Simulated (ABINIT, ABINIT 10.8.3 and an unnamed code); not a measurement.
# Excitons of AgCl (Fm-3m): kernels and approximations

Wanted: excitons and ε₂ of AgCl (Fm-3m), with cost.

Program: ABINIT 10.8.3 and the unnamed code. Level of theory: PBE and many-body steps on it, plane waves. Results are calculated unless marked as measured.

### Step 1. Starting point

Symmetry: Fm-3m, No. 225, cubic system. Conventional cell: a = 5.545 Å, b = 5.545 Å, c = 5.545 Å, α = 90.00°, β = 90.00°, γ = 90.00°. Nearest to Ag lie 6 Cl at 2.77 Å. Nearest to Cl lie 6 Ag at 2.77 Å. Farther neighbours and most contacts between anions are not listed.

The cell and positions are those that the Materials Project relaxed with its own functionals (PBE, PBE+U or r2SCAN), kept fixed.

### Step 2. Empty states on the mesh, 4×4×4 mesh, 103 bands

This step: ABINIT 10.8.3; DFT, PBE, plane waves, norm-conserving pseudopotentials.

The sums over transitions need many empty states on a uniform mesh; this step solves for them.

run.abi

```
acell 3*1.0 Angstrom
rprim 
  0.000000000000 2.772662996800 2.772662996800
  2.772662996800 0.000000000000 2.772662996800
  2.772662996800 2.772662996800 0.000000000000
ntypat 2
znucl 47 17
natom 2
typat 1 2
xred 
  0.000000000000 0.000000000000 0.000000000000
  0.500000000000 0.500000000000 0.500000000000
pp_dirpath "pseudos"
pseudos "Ag.upf, Cl.upf"
ecut 37
ngkpt 4 4 4
nshiftk 1
shiftk 0 0 0
kptopt 1
chksymbreak 0
irdden 1
istwfk *1
nband 103
prtvol 0
optdriver 6
gwr_task "HDIAGO"
paral_kgb 0
occopt 1
indata_prefix "in"
outdata_prefix "out"
tmpdata_prefix "tmp"
```

On the command line:

```bash
> OMP_NUM_THREADS=1 mpirun -n 8 abinit run.abi > log
```

Log:

```text
.Version 10.8.3 of ABINIT. v10.8.2 released Aug 2026.

 Symmetries : space group Fm -3 m (#225); Bravais cF (face-center cubic)
[... echo of the input left out ...]
== DATASET  1 ==================================================================
-   mpi_nproc: 8, omp_nthreads: 1 (-1 if OMP is not activated)

--- !DatasetInfo
iteration_state: {dtset: 1, }
dimensions: {natom: 2, nkpt: 8, mband: 103, nsppol: 1, nspinor: 1, nspden: 1, mpw: 3119, }
cutoff_energies: {ecut:  37.0, pawecutdg:  -1.0, }
[...]
Indirect band gap semiconductor
 Fundamental gap:     0.913 (eV)
   VBM:     4.678 (eV) at k: [ 5.0000E-01,  0.0000E+00,  0.0000E+00]
   CBM:     5.591 (eV) at k: [ 0.0000E+00,  0.0000E+00,  0.0000E+00]
 Direct gap:         3.230 (eV) at k: [ 0.0000E+00,  0.0000E+00,  0.0000E+00]

== END DATASET(S) ==============================================================
================================================================================

 -outvars: echo values of variables after computation  --------
           etotal      0.0000000000E+00
            nband         103
             nkpt           8
          spgroup         225
 [... the other variables as echoed above ...]

 Calculation completed.
```

The job ended after 22 s (8 MPI ranks of Arm Neoverse V2, shared host; peak memory 4.6 GiB; 2.9 min of CPU time).

This step gave:

| Quantity | Value |
| --- | --- |
| gap | 0.9128 eV |
| k of the valence top | 0.5, 0, 0 |
| k of the conduction bottom | 0, 0, 0 |
| least direct gap | 3.230 eV |
| k points computed | 8 |
| lowest point of the top converged band, above the valence top | 80.6275 eV |

On this mesh the gap is 0.913 eV.

The density comes from a self-consistent run that is not shown.

### Step 3. Screening, 4×4×4 mesh, 95 bands, screening to 149.7 eV

The RPA dielectric matrix is built and inverted for each q.

This step: RPA screening on PBE, plane waves, norm-conserving pseudopotentials.

run.abi, as its differences from that of step 2:

```diff
@@ -20,10 +20,11 @@
 chksymbreak 0
-irdden 1
 istwfk *1
-nband 103
-prtvol 0
-optdriver 6
-gwr_task "HDIAGO"
-paral_kgb 0
 occopt 1
+irdwfk 1
+optdriver 3
+nband 95
+ecuteps 5.5
+inclvkb 2
+awtr 1
+symchi 1
 indata_prefix "in"
```

Log:

```text
.Version 10.8.3 of ABINIT. v10.8.2 released Aug 2026.

 Symmetries : space group Fm -3 m (#225); Bravais cF (face-center cubic)
[... echo of the input left out ...]
== DATASET  1 ==================================================================
-   mpi_nproc: 8, omp_nthreads: 1 (-1 if OMP is not activated)

--- !DatasetInfo
iteration_state: {dtset: 1, }
dimensions: {natom: 2, nkpt: 8, mband: 95, nsppol: 1, nspinor: 1, nspden: 1, mpw: 3119, }
cutoff_energies: {ecut:  37.0, pawecutdg:  -1.0, }
[...]
--------------------------------------------------------------------------------
[... chi0 elements left out ...]
 For q-point:  0.000010 0.000020 0.000030
  dielectric constant =   5.2841
  dielectric constant without local fields =   5.7359

  Average fulfillment of the sum rule on Im[epsilon] for q-point    1 :     62.26  [%]
[... wings left out ...]
  q-point number  2        q = ( 0.250000, 0.000000, 0.000000) [r.l.u.]
--------------------------------------------------------------------------------
[... chi0 elements left out ...]
  Average fulfillment of the sum rule on Im[epsilon] for q-point    2 :     75.77  [%]

 [... 6 further q-points ...]
```

Wall time 9.8 s (8 MPI ranks); peak memory 1.2 GiB; 77 s of CPU time.

This step gave:

```
ε∞ with local fields, on this mesh, along the program's q direction : 5.284
the same without local fields                                       : 5.736
plasma frequency                                                    : 29.00 eV
plane waves in the screening matrix                                 : 169
```

Local fields lower ε∞ by 8 %. On a Γ-centred mesh this coarse the value itself is usually too large, while a short band sum pulls it down.

### Step 4. Self-energy, 4×4×4 mesh, 95 bands, screening to 149.7 eV

The self-energy is evaluated for the states that the input lists, and the levels follow from it, in one-shot runs by the linearised quasiparticle equation.

This step: G0W0 on PBE, plane waves, norm-conserving pseudopotentials.

run.abi, as its differences from that of step 3:

```diff
@@ -23,8 +23,17 @@
 irdwfk 1
-optdriver 3
+optdriver 4
 nband 95
+gwcalctyp 0
+ecutsigx 37
+symsigma 1
+nkptgw 2
+kptgw 
+  0.5000000000 0.0000000000 0.0000000000
+  0.0000000000 0.0000000000 0.0000000000
+bdgw 
+  12 15
+  11 17
 ecuteps 5.5
-inclvkb 2
-awtr 1
-symchi 1
+irdscr 1
+ppmodel 1
 indata_prefix "in"
```

Log:

```text
.Version 10.8.3 of ABINIT. v10.8.2 released Aug 2026.

 Symmetries : space group Fm -3 m (#225); Bravais cF (face-center cubic)
[... echo of the input left out ...]
== DATASET  1 ==================================================================
-   mpi_nproc: 8, omp_nthreads: 1 (-1 if OMP is not activated)

--- !DatasetInfo
iteration_state: {dtset: 1, }
dimensions: {natom: 2, nkpt: 8, mband: 95, nsppol: 1, nspinor: 1, nspden: 1, mpw: 3119, }
cutoff_energies: {ecut:  37.0, pawecutdg:  -1.0, }
[...]
Band     E0 <VxcDFT>   SigX SigC(E0)      Z dSigC/dE  Sig(E)    E-E0       E
[...]
16  15.379 -12.290  -6.936  -4.381   0.822  -0.217 -11.491   0.799  16.178
       17  15.379 -12.290  -6.936  -4.381   0.822  -0.217 -11.491   0.799  16.178

== END DATASET(S) ==============================================================
================================================================================

 -outvars: echo values of variables after computation  --------
           etotal      0.0000000000E+00
            nband          95
             nkpt           8
          spgroup         225
 [... the other variables as echoed above ...]

 Calculation completed.
```

Elapsed: 4 s, on 8 MPI ranks; peak memory 1.3 GiB.

This step gave:

```yaml
g0w0_gap_on_the_points_computed: 2.101 eV
starting_gap_on_the_mesh: 0.9128 eV
k_of_the_valence_top: 0.5, 0, 0
k_of_the_conduction_bottom: 0, 0, 0
least_direct_g0w0_gap_on_the_computed_points: 4.645 eV
```

The gap on the mesh goes from 0.91 eV to 2.10 eV, a correction of +1.19 eV.

The gap opens by 1.188 eV; the next steps shift the empty bands rigidly by 1.188 eV. The least direct G0W0 gap is 4.645 eV, so this shift leaves the direct transitions −0.23 eV off.

### Step 5. Excitons

Optical absorption needs the electron-hole interaction, solved here in a basis of vertical transitions on the mesh.

This step: Bethe-Salpeter equation on PBE with a scissors shift, plane waves, norm-conserving pseudopotentials.

run.abi, as its differences from that of step 4:

```diff
@@ -23,17 +23,17 @@
 irdwfk 1
-optdriver 4
-nband 95
-gwcalctyp 0
-ecutsigx 37
-symsigma 1
-nkptgw 2
-kptgw 
-  0.5000000000 0.0000000000 0.0000000000
-  0.0000000000 0.0000000000 0.0000000000
-bdgw 
-  12 15
-  11 17
-ecuteps 5.5
+optdriver 99
+bs_calctype 1
+mbpt_sciss 1.188 eV
+bs_loband 6
+nband 15
+bs_exchange_term 1
+bs_coulomb_term 11
+bs_coupling 0
+bs_algorithm 1
+bs_freq_mesh 0 10 0.1 eV
+zcut 0.15 eV
+ecuteps 4
+ecutwfn 18.5
+inclvkb 2
 irdscr 1
-ppmodel 1
 indata_prefix "in"
```

Log:

```text
.Version 10.8.3 of ABINIT. v10.8.2 released Aug 2026.

 Symmetries : space group Fm -3 m (#225); Bravais cF (face-center cubic)
[... echo of the input left out ...]
== DATASET  1 ==================================================================
-   mpi_nproc: 8, omp_nthreads: 1 (-1 if OMP is not activated)

--- !DatasetInfo
iteration_state: {dtset: 1, }
dimensions: {natom: 2, nkpt: 8, mband: 15, nsppol: 1, nspinor: 1, nspden: 1, mpw: 1106, }
cutoff_energies: {ecut:  18.5, pawecutdg:  -1.0, }
electrons: {nelect:   2.60000000E+01, charge:   0.00000000E+00, occopt:   1.00000000E+00, tsmear:   1.00000000E-02, }

 Exciton: Calculation of dielectric properties by solving the Bethe-Salpeter equation
 in frequency domain and reciprocal space on a transitions basis set.
 Based on a program developed by L. Reining, V. Olevano, F. Sottile,
 S. Albrecht, and G. Onida. Incorporated in ABINIT by M. Giantomassi.

.Using double precision arithmetic ; gwpc =  8

[... cell and pseudopotentials left out ...]
--------------------------------------------------------------------------------

 ==== K-mesh for the wavefunctions ====
 Number of points in the irreducible wedge :     8
[... list of points left out ...]
 Together with 48 symmetry operations and time-reversal symmetry
 yields    64 points in the full Brillouin Zone.

 ==== Q-mesh for the screening function ====
 Number of points in the irreducible wedge :     8
[... list of points left out ...]
 Together with 48 symmetry operations and time-reversal symmetry
 yields    64 points in the full Brillouin Zone.

 vcoul_init : cutoff-mode = AUXILIARY_FUNCTION
 q-points for optical limit:   1
     1)      0.000010    0.000020    0.000030
 setmesh: FFT mesh size selected  =    24x   24x   24
          total number of points  =        13824

 ==== Fundamental parameters for the solution of the Bethe-Salpeter equation: ====
 Algorithm: Direct diagonalization.
 Dimension of the v, W matrices,  npweps  = 113
 Cutoff for the wavefunctions,    npwwfn  = 1067
 Number of k-points in the IBZ,   nkibz   = 8
 Highest empty band included,     nband   = 15
 === Spin UP ===
 Number of resonant transitions          1024
 Lowest occupied state                   6
 Highest occupied state                  13
 Lowest unoccupied state                 14
 Highest unoccupied state                15
 Minimum frequency [eV]           Emin    =   0.00
 Maximum frequency [eV]           Emax    =  10.00
 Frequency step [eV]              dE      =   0.10
 Lorentzian broadening [eV]       eta     =   0.15
 RPA L0 with KS energies and KS wavefunctions
 Scissors operator energy [eV] =          1.19
 Local fields effects (v term) included
 Excitonic effects (W term) included
 Full W_GG' included
 W is read from an external SCR file
 Resonant-only calculation (Hermitian case)

 Calculating epsilon_Macro(q-->0,w), along the following directions:
 q = (  0.962909  0.000000  0.000000) [r.l.u.]
 q = (  0.000000  0.962909  0.000000) [r.l.u.]
 q = (  0.000000  0.000000  0.962909) [r.l.u.]
 q = (  0.000000  0.833904  0.833904) [r.l.u.]
 q = (  0.833904  0.000000  0.833904) [r.l.u.]
 q = (  0.833904  0.833904  0.000000) [r.l.u.]
 Number of electrons calculated from density =   25.9695; Expected =   26.0000
 average of density, n =  0.090270
 r_s =    1.3829
 omega_plasma =   28.9820 [eV]

. Writing resonant excitonic Hamiltonian on file out_BSR; file size=   0.01 [Gb].
 Direct diagonalization of the resonant excitonic Hamiltonian, Matrix size= 1024
. Using LAPACK sequential version.
 Excitonic eigenvalues in eV up to n=   32
   3.86233   3.86292   3.86309   3.88067   3.88201   3.97554   3.97674   3.97696
   4.27182   4.27450   4.32461   4.32876   4.33048   4.39406   4.39708   4.39726
   4.40044   4.40117   4.40166   4.43183   4.43215   4.43229   4.45021   4.45025
   4.80087   4.85382   4.86825   4.87315   4.87808   4.87861   4.88633   4.89147

 First excitonic eigenvalue=    3.86 [eV]
 Last  excitonic eigenvalue=   13.84 [eV]

 GW  direct gap       4.42  0.00 [eV]
 EXC direct gap       3.86  0.00 [eV]
 EXC binding energy   0.56  0.00 [eV]

 Excitonic eigenvalues up to the GW energy gap [eV]
  1 (  3.86  0.00)
  2 (  3.86  0.00)
  3 (  3.86  0.00)
  4 (  3.88  0.00)
  5 (  3.88  0.00)
  6 (  3.98  0.00)
[...]
17 (  4.40  0.00)
 18 (  4.40  0.00)
 19 (  4.40  0.00)

 Macroscopic dielectric function:
 omega [eV] <KS_RPA_nlf>  <GW_RPA_nlf>  <BSE>
   0.0000   4.3184   0.0000   3.6825   0.0000   4.1124   0.0000
   0.1000   4.3199   0.0045   3.6833   0.0022   4.1136   0.0036
   0.2000   4.3244   0.0090   3.6854   0.0043   4.1171   0.0072
   0.3000   4.3319   0.0136   3.6891   0.0065   4.1231   0.0108
   0.4000   4.3425   0.0183   3.6941   0.0088   4.1315   0.0145
   0.5000   4.3563   0.0232   3.7007   0.0110   4.1423   0.0183
   0.6000   4.3733   0.0282   3.7088   0.0133   4.1558   0.0222
   0.7000   4.3937   0.0334   3.7184   0.0157   4.1718   0.0262
   0.8000   4.4176   0.0389   3.7297   0.0181   4.1905   0.0304
   0.9000   4.4453   0.0447   3.7425   0.0206   4.2121   0.0348

 Writing KS-RPA macroscopic dielectric function without local fields to file: out_RPA_NLF_MDF
 Writing GW-RPA macroscopic dielectric function without local fields to file: out_GW_NLF_MDF
 Writing EXC Macroscopic dielectric function to file: out_EXC_MDF

== END DATASET(S) ==============================================================
================================================================================

 -outvars: echo values of variables after computation  --------
           etotal      0.0000000000E+00
            nband          15
             nkpt           8
          spgroup         225
 [... the other variables as echoed above ...]

 Calculation completed.
```

Run time: 15 s. Hardware: 8 MPI ranks; peak memory 0.69 GiB.

Numbers from this step:

```
direct gap of the transition levels                            : 4.418 eV
transitions in the window                                      : 1024
first strong exciton (over a fiftieth of the strongest listed) : 3.862 eV
lowest state                                                   : 3.862 eV
binding of the lowest state below the direct gap               : 0.5555 eV
Coulomb term of one mesh cell                                  : 0.5539 eV
```

The binding is 1.0 times the screened Coulomb term of one mesh cell (0.55 eV), so it is not shown settled.

The lowest state lies at 3.862 eV, 0.556 eV under the direct gap.

Lines within 3 meV are set at the lowest of them, and the highest group, which the list may cut short, is left out. Lines of the exciton spectrum (strongest = 100):

```tsv
position (eV)	lines merged	oscillator strength, relative
3.862	3	100
3.881	2	0.3
3.975	3	0.1
4.272	2	0.1
4.325	1	45
4.329	2	87
4.394	1	0.0
```

Mean over the three Cartesian directions of q; broadening 0.15 eV; transition window only. Limits: finite bands, cutoff and mesh; d shell near the gap, gap tends to lie low; no spin-orbit coupling; coarse k mesh; exciton not shown settled in the k mesh. ε₂ against photon energy; read off at these points:

```tsv
photon energy (eV)	BSE	no electron-hole interaction	Kohn-Sham, no shift
0.00	0	0	0
0.30	0.0108	0.0065	0.0136
0.50	0.0183	0.011	0.0232
0.80	0.0304	0.0181	0.0389
1.10	0.0443	0.0259	0.0576
1.40	0.0610	0.0348	0.0813
1.60	0.0746	0.0415	0.102
1.90	0.101	0.0535	0.144
2.20	0.137	0.0685	0.211
2.40	0.171	0.0810	0.287
2.70	0.250	0.106	0.523
3.00	0.399	0.141	1.46
3.20	0.597	0.176	3.96
3.50	1.45	0.259	3.44
3.80	6.89	0.436	8.09
3.90	7.89	0.547	4.95
4.10	5.12	1.01	3.49
4.30	10.2	2.67	4.05
4.60	3.45	3.05	2.90
4.90	4.12	8.89	11.6
5.10	2.67	4.69	10.7
5.40	6.27	4.47	4.48
5.60	13.7	2.86	2.67
5.70	10.8	2.59	2.40
5.90	4.59	4.24	3.79
6.20	2.66	14.2	4.19
6.50	3.00	4.87	3.52
6.70	5.23	3.50	2.72
6.80	4.03	2.61	1.82
7.00	3.37	2.85	1.13
7.30	1.93	5.65	1.06
7.60	0.960	3.33	2.83
7.80	0.849	3.35	3.36
8.10	1.43	1.28	3.37
8.40	3.07	0.987	4.04
8.60	2.77	1.43	3.88
8.90	3.05	3.31	1.85
9.00	3.27	3.32	1.53
9.20	2.92	3.16	1.06
9.50	1.49	3.52	0.755
9.70	1.10	3.83	1.24
10.00	0.646	2.37	1.89
```

### Step 6. Triplet (no exchange term)

run.abi, as its differences from that of step 5:

```diff
@@ -28,3 +28,3 @@
 nband 15
-bs_exchange_term 1
+bs_exchange_term 0
 bs_coulomb_term 11
@@ -32,3 +32,3 @@
 bs_algorithm 1
-bs_freq_mesh 0 10 0.1 eV
+bs_freq_mesh 0 8 0.05 eV
 zcut 0.15 eV
```

Log:

```text
.Version 10.8.3 of ABINIT. v10.8.2 released Aug 2026.

 Symmetries : space group Fm -3 m (#225); Bravais cF (face-center cubic)
[... echo of the input left out ...]
== DATASET  1 ==================================================================
-   mpi_nproc: 8, omp_nthreads: 1 (-1 if OMP is not activated)

--- !DatasetInfo
iteration_state: {dtset: 1, }
dimensions: {natom: 2, nkpt: 8, mband: 15, nsppol: 1, nspinor: 1, nspden: 1, mpw: 1106, }
cutoff_energies: {ecut:  18.5, pawecutdg:  -1.0, }
electrons: {nelect:   2.60000000E+01, charge:   0.00000000E+00, occopt:   1.00000000E+00, tsmear:   1.00000000E-02, }

 Exciton: Calculation of dielectric properties by solving the Bethe-Salpeter equation
 in frequency domain and reciprocal space on a transitions basis set.
 Based on a program developed by L. Reining, V. Olevano, F. Sottile,
 S. Albrecht, and G. Onida. Incorporated in ABINIT by M. Giantomassi.

.Using double precision arithmetic ; gwpc =  8

[... cell and pseudopotentials left out ...]
--------------------------------------------------------------------------------

 ==== K-mesh for the wavefunctions ====
 Number of points in the irreducible wedge :     8
[... list of points left out ...]
 Together with 48 symmetry operations and time-reversal symmetry
 yields    64 points in the full Brillouin Zone.

 ==== Q-mesh for the screening function ====
 Number of points in the irreducible wedge :     8
[... list of points left out ...]
 Together with 48 symmetry operations and time-reversal symmetry
 yields    64 points in the full Brillouin Zone.

 vcoul_init : cutoff-mode = AUXILIARY_FUNCTION
 q-points for optical limit:   1
     1)      0.000010    0.000020    0.000030
 setmesh: FFT mesh size selected  =    24x   24x   24
[...]
average of density, n =  0.090270
 r_s =    1.3829
 omega_plasma =   28.9820 [eV]

. Writing resonant excitonic Hamiltonian on file out_BSR; file size=   0.01 [Gb].
 Direct diagonalization of the resonant excitonic Hamiltonian, Matrix size= 1024
. Using LAPACK sequential version.
 Excitonic eigenvalues in eV up to n=   32
   3.78622   3.79014   3.83460   3.83545   3.83570   3.92204   3.92521   3.92561
   4.20152   4.20539   4.30176   4.30662   4.30844   4.39313   4.39623   4.39639
   4.40041   4.40113   4.40161   4.41785   4.41916   4.41937   4.45020   4.45024
   4.72616   4.73499   4.77469   4.80059   4.80449   4.86821   4.87370   4.87453

 First excitonic eigenvalue=    3.79 [eV]
 Last  excitonic eigenvalue=   13.79 [eV]

 GW  direct gap       4.42  0.00 [eV]
 EXC direct gap       3.79  0.00 [eV]
 EXC binding energy   0.63  0.00 [eV]

 Excitonic eigenvalues up to the GW energy gap [eV]
  1 (  3.79  0.00)
  2 (  3.79  0.00)
  3 (  3.83  0.00)
[...]
18 (  4.40  0.00)
 19 (  4.40  0.00)

 Macroscopic dielectric function:
 omega [eV] <KS_RPA_nlf>  <GW_RPA_nlf>  <BSE>
   0.0000   4.3184   0.0000   3.6825   0.0000   4.1653   0.0000
   0.0500   4.3188   0.0022   3.6827   0.0011   4.1656   0.0019
   0.1000   4.3199   0.0045   3.6833   0.0022   4.1665   0.0037
[...]
0.4000   4.3425   0.0183   3.6941   0.0088   4.1851   0.0151
   0.4500   4.3490   0.0207   3.6972   0.0099   4.1904   0.0170

 Writing KS-RPA macroscopic dielectric function without local fields to file: out_RPA_NLF_MDF
 Writing GW-RPA macroscopic dielectric function without local fields to file: out_GW_NLF_MDF
 Writing EXC Macroscopic dielectric function to file: out_EXC_MDF

== END DATASET(S) ==============================================================
================================================================================

 -outvars: echo values of variables after computation  --------
           etotal      0.0000000000E+00
            nband          15
             nkpt           8
          spgroup         225
 [... the other variables as echoed above ...]

 Calculation completed.
```

Run time: 15 s. Hardware: 8 MPI ranks; peak memory 0.69 GiB; 2 min of CPU time.

The lowest triplet lies at 3.786 eV; without spin-orbit coupling triplets are dark, so no spectrum is read.

[end of part 1 of 3]

[Paths, hosts, dates, memory and timing lines, banners, echoed tables and standing remarks are left out of the program output.]

[Logs are printed without paths, hosts, clocks, repeated set-up lines and the standing remarks that a program may print on its own settings, such as how far it seeks lower states.]

[Runs of the session that timed out or met a known fault of the program may be left out.]

[Hosts, paths, dates, database ids (printed as entryN), source tags and the programs' standing remarks are cut or masked in the printed files.]

[G0W0 gaps are taken among the corrected bands and points alone; a level outside them can change the order at an edge.]

[Where the unnamed code stands beside ABINIT at settings called matched, ABINIT's density can come from a denser mesh and the files from another edition; pairs whose starting gaps differed by over 0.03 eV were left out, so agreement reads better than it is.]
